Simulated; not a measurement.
# SnF4 (I4/mmm): a band-gap study from PBE to G0W0 at the band limit, part 2 of 3

Wanted: the gap of SnF4 (I4/mmm) by functionals, hybrids and G0W0, carried to the basis limit, with what remains uncertain.

Density functionals, hybrids, G0W0, plane waves, PAW. Known limits of the many-body steps: not at the basis limit; no spin-orbit coupling.

So far. Step 5 (r2SCAN): The gap stands +0.76 eV against PBE. Step 6 (HSE06): The gap stands +2.20 eV against PBE.

In doubt: masses and optical values from hybrid runs of this build are listed as unsure (step 12), which bears on the screening that GW takes from such a start.

## (7) PBE0

PBE0 keeps its quarter of exact exchange at all distances, which suits crystals with ε∞ near 4 best.

This step: DFT, PBE0, plane waves, PAW.

input.yaml

```yaml
crystal:
  lattice:
    - [-2.025, 2.025, 3.965]
    - [2.025, -2.025, 3.965]
    - [2.025, 2.025, -3.965]
  atoms:
    - { symbol: Sn, position: [0.0, 0.0, 0.0] }
    - { symbol: F, position: [0.237, 0.237, 0.0] }
    - { symbol: F, position: [0.763, 0.763, 0.0] }
    - { symbol: F, position: [0.5, 0.0, 0.5] }
    - { symbol: F, position: [0.0, 0.5, 0.5] }
kpoints:
  mp_grid: { grid: [6, 6, 6] }
  band_path:
    path:
      - [0.0, 0.0, 0.0]
      - [0.0, 0.0, 0.5]
      - [0.25, 0.25, 0.25]
      - [0.0, 0.5, 0.0]
      - [0.5, 0.5, -0.5]
      - [0.3152084205, 0.6847915795, -0.3152084205]
      - [-0.3152084205, 0.3152084205, 0.3152084205]
      - [-0.1304168409, 0.1304168409, 0.5]
    npoints: 1
hamiltonian:
  xc: pbe0
scf:
  occupations: { method: fixed }
  n_extra_bands: 5
output:
  forces: true
  stress: true
  eigenvalues: true
```

Started as:

```bash
$ dft run input.yaml --threads 3 --pin off --max-ram 64512MiB --backend cuda --events-out ev --progress --plain --runs-dir out --devices 1 --max-vram 24GiB  # rebuilt from the run's record
```

Numbers of over 12 decimals in the logs are rounded to 6 here.

The log of the run:

```text
[...]
GPUs: using 1 of 1 available (devices: 1).
[...]
GPU FFT provider: cuFFT
GPU libraries: cuBLAS 13.8.2, cuFFT 12.4.0, cuSOLVER 12.3.4
Crystal: 5 atoms, lattice volume = 65.036 Å³
Basis set: ecut = 420 eV, 1273 PW (Γ), exchange–correlation on 72×72×72 points (8 copies of the dense FFT grid, shifted against one another)
[...]
--- Band table (eV; the first three rows and the last of 30) ---
  k-point 0: bands = [... 17 lower, -0.7117, -0.5929, 0.3232, 0.3232, 7.0859, 15.4949, 16.8732, 16.8732, ... 1 higher]
  k-point 1: bands = [... 17 lower, -0.4905, -0.4145, -0.1164, 0.3292, 7.9700, 15.7042, 15.7713, 16.8710, ... 1 higher]
  k-point 2: bands = [... 17 lower, -0.3841, -0.2192, 0.2150, 0.3145, 10.0383, 13.6957, 14.8612, 15.8742, ... 1 higher]
  k-point 29: bands = [... 17 lower, -0.5360, -0.5360, 0.3909, 0.3909, 8.3859, 14.2952, 16.2911, 17.4486, ... 1 higher]
[key lines of the parts left out:]
Free energy (F): -9261.418382 eV
Fermi energy:    0.555745 eV
P = ⅓ Tr σ = 2.6024 GPa (26.024 kbar)
```

Wall time 54 s (1 × NVIDIA H100 80GB HBM3 (shared by 3 runs) with 3 threads of AMD EPYC 7R13 (Zen 3), shared host); peak memory 3 GiB; 86 s of CPU time.

This step gave:

- gap: 6.530 eV
- valence top at: X
- conduction bottom at: Γ
- least direct gap: 6.763 eV

The gap stands +2.97 eV against PBE.

## (8) DDH-PBE0

Here the share of exact exchange is set once to one over ε∞ of the semilocal ground state, the screening that GW applies at long range.

This step: DFT, dielectric-dependent PBE0 (fraction 1/eps_inf of PBE), plane waves, PAW.

input.yaml, as its differences from that of step 7:

```diff
@@ -11,2 +11,3 @@
     - { symbol: F, position: [0.0, 0.5, 0.5] }
+  host: atoms
 kpoints:
@@ -25,3 +26,6 @@
 hamiltonian:
-  xc: pbe0
+  xc:
+    exchange: pbe
+    correlation: pbe
+    exx: { coeff: inverse_dielectric }
 scf:
@@ -33 +37,5 @@
   eigenvalues: true
+  write_density: true
+  write_potential: true
+  elf: true
+  volumetric_format: npy
```

The log of the run:

```text
[...]
the fraction of exact exchange is that of a crystal of Sn1F4
GPUs: using 1 of 1 available (devices: 1).
[...]
a weight of exact exchange comes from the crystal, and the text's number only plans the run
Solving k-mesh 4×4×4 for the fraction of exact exchange
[...]
--- Band table (eV; the first three rows and the last of 30) ---
  k-point 0: bands = [... 17 lower, -2.1404, -1.9361, -1.0695, -1.0695, 7.6673, 16.1257, 17.6917, 17.6917, ... 1 higher]
  k-point 1: bands = [... 17 lower, -1.9222, -1.8329, -1.5037, -1.0634, 8.5801, 16.4182, 16.5385, 17.5997, ... 1 higher]
  k-point 2: bands = [... 17 lower, -1.6485, -1.6216, -1.1877, -1.0791, 10.7340, 14.3823, 15.6552, 16.6111, ... 1 higher]
  k-point 29: bands = [... 17 lower, -1.9603, -1.9603, -1.0087, -1.0087, 9.0340, 14.9349, 16.8503, 18.3148, ... 1 higher]
[key lines of the parts left out:]
Free energy (F): -9263.634473 eV
Fermi energy:    -0.839495 eV
P = ⅓ Tr σ = -0.8127 GPa (-8.127 kbar)
```

The job ended after 77 s (1 × NVIDIA H100 80GB HBM3 (shared by 3 runs) with 3 threads; peak memory 3.1 GiB).

This step gave:

```
gap                     : 8.507 eV
valence top at          : X
conduction bottom at    : Γ
least direct gap        : 8.737 eV
exact-exchange fraction : 0.4090
```

The gap stands +4.95 eV against PBE; the share of exchange is 0.409, one over an ε∞ of 2.4.

## (9) Dielectric tensor

ε∞ sets how strongly the crystal screens. Perturbation theory gives it with local fields and without a sum over empty bands.

This step: dielectric response by perturbation theory, PBE, plane waves, PAW.

input.yaml

```yaml
crystal:
  lattice:
    - [-2.025, 2.025, 3.965]
    - [2.025, -2.025, 3.965]
    - [2.025, 2.025, -3.965]
  atoms:
    - { symbol: Sn, position: [0.0, 0.0, 0.0] }
    - { symbol: F, position: [0.237, 0.237, 0.0] }
    - { symbol: F, position: [0.763, 0.763, 0.0] }
    - { symbol: F, position: [0.5, 0.0, 0.5] }
    - { symbol: F, position: [0.0, 0.5, 0.5] }
kpoints:
  mp_grid: { grid: [8, 8, 8] }
hamiltonian:
  xc: pbe
scf:
  occupations: { method: fixed }
dielectric: {}
```

The log of the run:

```text
GPUs: using 1 of 1 available (devices: 1).
[...]
GPU FFT provider: cuFFT
GPU libraries: cuBLAS 13.8.2, cuFFT 12.4.0, cuSOLVER 12.3.4
Crystal: 5 atoms, lattice volume = 65.036 Å³
Basis set: ecut = 420 eV, 1273 PW (Γ), exchange–correlation on 72×72×72 points (8 copies of the dense FFT grid, shifted against one another)
Bands: 26, of which v1, the nominal top of the filled ones, is band 21 counted from 1 (20 counted from 0)
Symmetry: 16 space group operations
k-points: 150 of 512 (irreducible under 2 space group operations, time reversal used)
[...]
GPU buffer pool allocated for 46656 grid points (all kernels)
[...]
SCF iter   1: F=—  HF=-9258.210687 eV  |F-HF|=—  |Δ(HF+E_count)|=         —  Δρ=2.21e-3  dr2=2.95e-3  ethr=1.77e-3  ⟨swp⟩=4.1  Hψ=16917  notcnv=0  defer=429
[...]
SCF iter   8: F=-9258.211895 eV  HF=-9258.211895 eV  |F-HF|=8.37e-11  |Δ(HF+E_count)|=  6.44e-10  Δρ=4.24e-7  dr2=4.45e-11  ethr=1.00e-12  ⟨swp⟩=7.3  Hψ=17972  notcnv=0
SCF 1 converged in 8 iterations: F = -9258.211895 eV  dr2 = 4.45e-11
[...]
the response reads at least the filled bands of the reference SCF and the lowest empty band at each k-point, and that SCF's band table does not vouch for those bands. The notice of the band table in this run's record says why
[...]
DFPT response loops at Γ: preconditioner auto → none (the input reference at scf.mixing.eps_inf says where Resta's filter doesn't serve); β = 0.50; Broyden in place of MSR1
SCF converged after 8 iterations
Free energy (F): -9258.211895 eV
[...]
Internal energy: -9258.211895 eV  (E = F + TS)
E sigma→0 (E₀):  -9258.211895 eV
Fermi energy:    2.705530 eV
[...]
--- Band table (eV; the first three rows and the last of 150) ---
  k-point 0: bands = [... 17 lower, 1.5009, 1.5009, 2.4672, 2.4672, 6.2662, 14.5108, 15.5800, 15.5800, ... 1 higher]
  k-point 1: bands = [... 17 lower, 1.6466, 1.6633, 2.1954, 2.4719, 6.7505, 14.5933, 14.9786, 15.6221, ... 1 higher]
  k-point 2: bands = [... 17 lower, 1.6561, 1.8750, 2.0719, 2.4746, 7.9614, 13.6032, 14.2412, 15.3771, ... 1 higher]
  k-point 149: bands = [... 17 lower, 1.6688, 1.6688, 2.5485, 2.5485, 7.4451, 13.2866, 15.4130, 16.0791, ... 1 higher]
--- Dielectric response (ions clamped): 2 representative field directions + reference, on 150 of 512 k-points (Σ response iterations 15) ---
  k mesh reduced under 2 symmetry operations, with k and −k counted as one. Each operation leaves every solved perturbation unchanged. A smaller set is not considered because the run solves the response to a homogeneous field
  ε∞ (high-frequency dielectric tensor):
        2.445353    -0.000000     0.000000
        0.000000     2.445353     0.000000
        0.000000     0.000000     2.444889
  Born effective charges Z* (e; rows j = field, columns β = displacement):
    site 0:
         4.34204    0.00000   -0.00000
         0.00000    4.34204   -0.00000
        -0.00000    0.00000    3.44731
    site 1:
        -0.70798    0.00000   -0.00000
         0.00000   -0.70798   -0.00000
[...]
site 2:
[...]
site 3:
[...]
-0.00000    0.00000   -0.62968
    site 4:
        -2.30477    0.00000    0.00000
         0.00000   -0.62131    0.00000
        -0.00000    0.00000   -0.62968
  Z* charge neutrality: 7.609e-5 e pre-enforcement
  k-mesh period / interband length: 32.4 Å / 1.05 Å = 30.99 at k = (0.0000, 0.0000, 0.0000), direct gap 3.799 eV — 14 or more, which is no proof of convergence
```

Run time: 31 s. Hardware: 1 × NVIDIA H100 80GB HBM3 (shared by 3 runs) with 3 threads; peak memory 1.7 GiB; 71 s of CPU time.

One over ε∞ averages 0.41, above the quarter of exact exchange in PBE0, which should therefore fall short.

High-frequency dielectric tensor:

```
2.45 0.00 0.00
0.00 2.45 0.00
0.00 0.00 2.44
```

## (10) G0W0, 6×6×6 mesh, 147 empty bands, screening to 100 eV

G0W0 replaces the xc potential by the self-energy, built once from these orbitals. Only a window of levels is corrected, while the sums run over the empty bands that the input names.

This step: G0W0 on PBE, plane waves, PAW.

input.yaml, the sections that differ from step 9:

```yaml
kpoints:
  mp_grid: { grid: [6, 6, 6] }
gw:
  n_empty_bands: 147
  ecut_chi: 100.0
  qp_bands: [v2, c2]
  qp_kpoints: band_edges
  screening: { model: contour_deformation }
# crystal, hamiltonian, scf: as in step 9
# dielectric: removed
```

The log of the run:

```text
GPUs: using 1 of 1 available (devices: 1).
[...]
GPU FFT provider: cuFFT
GPU libraries: cuBLAS 13.8.2, cuFFT 12.4.0, cuSOLVER 12.3.4
Crystal: 5 atoms, lattice volume = 65.036 Å³
Basis set: ecut = 420 eV, 1273 PW (Γ)
Bands: 26, of which v1, the nominal top of the filled ones, is band 21 counted from 1 (20 counted from 0)
Symmetry: 16 space group operations
[...]
k-points: 30 of 216
[...]
1    23     14.5579    -9.8347    -4.0275   -15.6424  0.8383    16.3559    16.3381  root
[...]
29    20      2.5484   -32.3274     6.3036   -24.1561  0.7610     0.6122     0.6807  root
    29    21      2.5484   -32.3274     6.3036   -24.1561  0.7610     0.6122     0.6807  root
    29    22      7.4451   -16.8376    -3.0239   -21.7355  0.8360     9.3455     9.3190  root
    29    23     13.2867    -9.1544    -3.5738   -14.2317  0.8500    14.7952    14.7901  root
[key lines of the parts left out:]
SCF converged after 6 iterations
Free energy (F): -9258.211976 eV
Fermi energy:    2.705438 eV
```

Elapsed: 24 s, on 1 × NVIDIA H100 80GB HBM3 (shared by 3 runs) with 3 threads; peak memory 1.3 GiB.

This step gave:

```yaml
bands_summed: 168
rpa_eps_infinity_on_this_mesh_eigenvalues: 2.379, 2.384, 2.384
plane_waves_in_the_screening_matrix: 131
g0w0_gap_on_the_mesh: 6.907 eV
k_of_the_valence_top: 0, 0, -0.5
k_of_the_conduction_bottom: 0, 0, 0
starting_gap_on_the_mesh: 3.561 eV
least_direct_g0w0_gap_on_the_computed_points: 7.138 eV
```

The gap on the mesh goes from 3.56 eV to 6.91 eV, a correction of +3.35 eV. Between the two edge states, bare exchange in place of the xc potential would open the gap by 12.47 eV, and correlation takes back 9.12 eV.

## (11) G0W0, 6×6×6 mesh, 417 empty bands, screening to 200 eV

Another rung: the empty bands reach about as high as the screening cutoff, so the two stay in balance.

input.yaml, as its differences from that of step 10:

```diff
@@ -18,4 +18,4 @@
 gw:
-  n_empty_bands: 147
-  ecut_chi: 100.0
+  n_empty_bands: 417
+  ecut_chi: 200.0
   qp_bands: [v2, c2]
```

The log of the run:

```text
GPUs: using 1 of 1 available (devices: 1).
[...]
GPU FFT provider: cuFFT
GPU libraries: cuBLAS 13.8.2, cuFFT 12.4.0, cuSOLVER 12.3.4
Crystal: 5 atoms, lattice volume = 65.036 Å³
Basis set: ecut = 420 eV, 1273 PW (Γ)
Bands: 26, of which v1, the nominal top of the filled ones, is band 21 counted from 1 (20 counted from 0)
Symmetry: 16 space group operations
[...]
k-points: 30 of 216
[...]
GPU buffer pool allocated for 46656 grid points (all kernels)
[...]
SCF iter   1: F=—  HF=-9258.210992 eV  |F-HF|=—  |Δ(HF+E_count)|=         —  Δρ=2.20e-3  dr2=2.94e-3  ethr=1.77e-3  ⟨swp⟩=4.1  Hψ=3355  notcnv=0  defer=85
[...]
SCF iter   6: F=-9258.211976 eV  HF=-9258.211976 eV  |F-HF|=4.33e-8  |Δ(HF+E_count)|=   3.21e-7  Δρ=1.26e-5  dr2=6.23e-8  ethr=2.38e-10  ⟨swp⟩=8.1  Hψ=3040  notcnv=0
SCF 1 converged in 6 iterations: F = -9258.211976 eV  dr2 = 6.23e-8
[...]
G₀W₀ screening: q 1/30
[... further progress lines ...]
[...]
SCF converged after 6 iterations
Free energy (F): -9258.211976 eV
[...]
Internal energy: -9258.211976 eV  (E = F + TS)
E sigma→0 (E₀):  -9258.211976 eV
Fermi energy:    2.705438 eV
[...]
--- Band table (eV; the first three rows and the last of 30) ---
  k-point 0: bands = [... 17 lower, 1.5008, 1.5008, 2.4671, 2.4671, 6.2662, 14.5110, 15.5800, 15.5800, ... 1 higher]
  k-point 1: bands = [... 17 lower, 1.7256, 1.7802, 2.0218, 2.4741, 7.0927, 14.5579, 14.5687, 15.7506, ... 1 higher]
  k-point 2: bands = [... 17 lower, 1.5176, 1.9900, 2.3789, 2.4629, 8.9903, 12.6412, 13.6307, 14.7106, ... 1 higher]
  k-point 29: bands = [... 17 lower, 1.6687, 1.6687, 2.5484, 2.5484, 7.4451, 13.2867, 15.4131, 16.0792, ... 1 higher]
[...]
`?` marks the rows in doubt; gw_qp.tsv's column doubts and the gw_qp event give each row's grounds
[...]
0    20      2.4671   -32.1222     6.0296   -24.0309  0.7591     0.3223     0.4054  root
     0    21      2.4671   -32.1222     6.0296   -24.0309  0.7591     0.3223     0.4054  root
     0    22      6.2662   -14.8773    -3.0322   -19.1934  0.8441     7.5588     7.5501  root
     0    23     14.5110    -6.2905    -3.8347   -11.2217  0.8669    15.6160    15.6075  root
     1    20      2.0218   -31.0834     5.9434   -23.0484  0.7572    -0.1664    -0.0697  root
     1    21      2.4741   -32.1442     6.0340   -24.0468  0.7591     0.3272     0.4107  root
     1    22      7.0927   -15.1625    -3.2054   -19.7718  0.8404     8.5090     8.4966  root
     1    23     14.5579    -9.8347    -4.2464   -15.6424  0.8368    16.1299    16.1191  root
     2    20      2.3789   -31.9857     6.0846   -23.7925  0.7581     0.1781     0.2702  root
     2    21      2.4629   -32.1135     6.0407   -24.0018  0.7586     0.3066     0.3919  root
     2    22      8.9903   -15.0035    -3.7885   -20.4549  0.8311    10.6811    10.6531  root
     2    23     12.6412    -9.7355    -4.2952   -15.4835  0.8431    14.1108    14.0940  root
     3    20      2.4229   -31.9559     6.0450   -23.8284  0.7579     0.2521     0.3404  root
     3    21      2.7054   -32.5873     6.0809   -24.4346  0.7603     0.5522     0.6336  root
     3    22     10.6983   -16.1653    -4.4609   -22.5951  0.8051    12.7346    12.6672  root
     3    23     11.6457    -9.0048    -4.1987   -14.5338  0.8549    12.9934    12.9761  root
     4    20      2.3222   -31.7450     5.9811   -23.6912  0.7590     0.1625     0.2495  root
     4    21      2.4084   -32.0393     6.0360   -23.9326  0.7588     0.2524     0.3377  root
     4    22      6.7833   -15.2803    -3.1131   -19.7574  0.8409     8.1582     8.1472  root
     4    23     14.3434    -8.7694    -4.0627   -14.2377  0.8475    15.7597    15.7490  root
     5    20      2.1197   -31.7036     6.0928   -23.4778  0.7578    -0.1123    -0.0133  root
     5    21      2.4094   -32.0460     6.0454   -23.9237  0.7586     0.2462     0.3326  root
     5    22      8.1688   -15.3083    -3.5292   -20.4108  0.8348     9.7622     9.7420  root
     5    23     13.2172   -10.9271    -4.3053   -16.8169  0.8306    14.8157    14.8017  root
[...]
11    20      2.0820   -31.6740     6.1083   -23.4295  0.7563    -0.1565    -0.0542  root ?
[...]
20    20      2.0524   -31.5971     6.0929   -23.3782  0.7562    -0.1743    -0.0735  root ?
[...]
28    20      2.3743   -32.1142     6.0720   -23.9376  0.7596     0.1802     0.2697  root
    28    21      2.5875   -32.3912     6.0819   -24.2246  0.7593     0.4174     0.5028  root
    28    22      7.9736   -16.2500    -3.5778   -21.4709  0.8311     9.6377     9.6166  root
    28    23     13.5423    -9.0779    -3.8481   -14.3332  0.8496    14.9632    14.9495  root
    29    20      2.5484   -32.3274     6.0822   -24.1561  0.7589     0.3724     0.4592  root
    29    21      2.5484   -32.3274     6.0822   -24.1561  0.7589     0.3724     0.4592  root
    29    22      7.4451   -16.8376    -3.3318   -21.7355  0.8314     9.0279     9.0112  root
    29    23     13.2867    -9.1544    -3.7042   -14.2317  0.8485    14.6646    14.6597  root
```

Wall time 59 s (1 × NVIDIA H100 80GB HBM3 (shared by 3 runs) with 3 threads); peak memory 2.6 GiB.

This step gave:

| Item | Value |
| --- | --- |
| bands summed | 438 |
| RPA ε∞ on this mesh (eigenvalues) | 2.362, 2.362, 2.362 |
| plane waves in the screening matrix | 429 |
| q-points in the mesh | 216 |
| G0W0 gap on the mesh | 6.916 eV |
| k of the valence top | 0, 0, -0.5 |
| k of the conduction bottom | 0, 0, 0 |
| starting gap on the mesh | 3.561 eV |
| Z at the valence top | 0.7603 |
| Z at the conduction bottom | 0.8441 |
| least direct G0W0 gap on the computed points | 7.145 eV |

Against the run with 6×6×6 mesh, 147 empty bands, screening to 100 eV, the gap moves by +0.009 eV.

Limits: finite bands, cutoff and mesh; no spin-orbit coupling. v1 is the top filled band, c1 the lowest empty one. Levels before and after the correction, in eV, zero at the valence-band top of each column:

```
           conduction bottom  valence top
Kohn-Sham               3.56         0.00
     G0W0               6.92         0.00
```

|  | level | occupation | energy (eV) |
| --- | --- | --- | --- |
| Kohn-Sham | Γ v2-v1 | 2 | -0.238 |
| Kohn-Sham | Γ c1 | 0 | 3.561 |
| Kohn-Sham | Γ c2 | 0 | 11.806 |
| Kohn-Sham | (0 0 -0.5) v2 | 2 | -0.283 |
| Kohn-Sham | (0 0 -0.5) v1 | 2 | 0.000 |
| Kohn-Sham | (0 0 -0.5) c1 | 0 | 7.993 |
| Kohn-Sham | (0 0 -0.5) c2 | 0 | 8.940 |
| G0W0 | Γ v2-v1 | 2 | -0.228 |
| G0W0 | Γ c1 | 0 | 6.916 |
| G0W0 | Γ c2 | 0 | 14.974 |
| G0W0 | (0 0 -0.5) v2 | 2 | -0.293 |
| G0W0 | (0 0 -0.5) v1 | 2 | 0.000 |
| G0W0 | (0 0 -0.5) c1 | 0 | 12.034 |
| G0W0 | (0 0 -0.5) c2 | 0 | 12.342 |

How the two edges are built up, in eV (the quasiparticle level is the starting level plus Σx plus Σc less Vxc):

```
      run               edge  start      Σx     Σc     Vxc     Z    QP
168 bands        valence top   2.71  -32.59   6.31  -24.43  0.76  0.86
168 bands  conduction bottom   6.27  -14.88  -2.81  -19.19  0.85  7.77
438 bands        valence top   2.71  -32.59   6.08  -24.43  0.76  0.63
438 bands  conduction bottom   6.27  -14.88  -3.03  -19.19  0.84  7.55
```

## (12) G0W0@HSE06, 6×6×6 mesh, 417 empty bands, screening to 200 eV

The same correction from a different start measures what one shot leaves open.

This step: G0W0 on HSE06, plane waves, PAW.

input.yaml, as its differences from that of step 11:

```diff
@@ -14,3 +14,3 @@
 hamiltonian:
-  xc: pbe
+  xc: hse06
 scf:
```

The log of the run:

```text
GPUs: using 1 of 1 available (devices: 1).
[...]
GPU FFT provider: cuFFT
GPU libraries: cuBLAS 13.8.2, cuFFT 12.4.0, cuSOLVER 12.3.4
Crystal: 5 atoms, lattice volume = 65.036 Å³
Basis set: ecut = 420 eV, 1273 PW (Γ)
Bands: 26, of which v1, the nominal top of the filled ones, is band 21 counted from 1 (20 counted from 0)
Symmetry: 16 space group operations
[...]
k-points: 30 of 216
[...]
1    22      7.6083   -13.9533    -3.1981   -18.4069  0.8743     8.8696     8.8639  root
     1    23     15.3251    -8.8894    -3.7539   -13.8258  0.8676    16.5155    16.5077  root
[...]
29    20      0.8042   -32.3449     5.1113   -26.0706  0.8051    -0.3721    -0.3588  root
    29    21      0.8042   -32.3449     5.1113   -26.0706  0.8051    -0.3721    -0.3588  root
    29    22      8.0152   -15.7668    -3.3022   -20.4617  0.8670     9.4153     9.4080  root
    29    23     13.9197    -8.4393    -3.3620   -12.9368  0.8766    15.0641    15.0551  root
[key lines of the parts left out:]
Free energy (F): -9261.722598 eV
Fermi energy:    0.968126 eV
```

The job ended after 1.7 min (1 × NVIDIA H100 80GB HBM3 (shared by 3 runs) with 3 threads; peak memory 3.1 GiB; 2.6 min of CPU time).

Numbers from this step:

* bands summed: 438
* RPA ε∞ on this mesh (eigenvalues): 2.045, 2.045, 2.068
* plane waves in the screening matrix: 429
* G0W0 gap on the mesh: 8.083 eV
* k of the valence top: 0, 0, -0.5
* k of the conduction bottom: 0, 0, 0
* starting gap on the mesh: 5.764 eV
* least direct G0W0 gap on the computed points: 8.320 eV

Against the run with 6×6×6 mesh, 417 empty bands, screening to 200 eV on PBE, the gap moves by +1.17 eV, while the start moved by +2.20 eV.

(Continued in part 3 of 3.)

[Paths, hosts, dates, memory and timing lines, banners, echoed tables and standing remarks are left out of the program output.]

[Logs are printed without paths, hosts, clocks, repeated set-up lines and the standing remarks that a program may print on its own settings, such as how far it seeks lower states.]

[Runs of the session that timed out or met a known fault of the program may be left out.]

[Cells called generated may have been cut or substituted from an entry of the Crystallography Open Database or the Materials Project.]

[Hosts, paths, dates, database ids (printed as entryN), source tags and the programs' standing remarks are cut or masked in the printed files.]
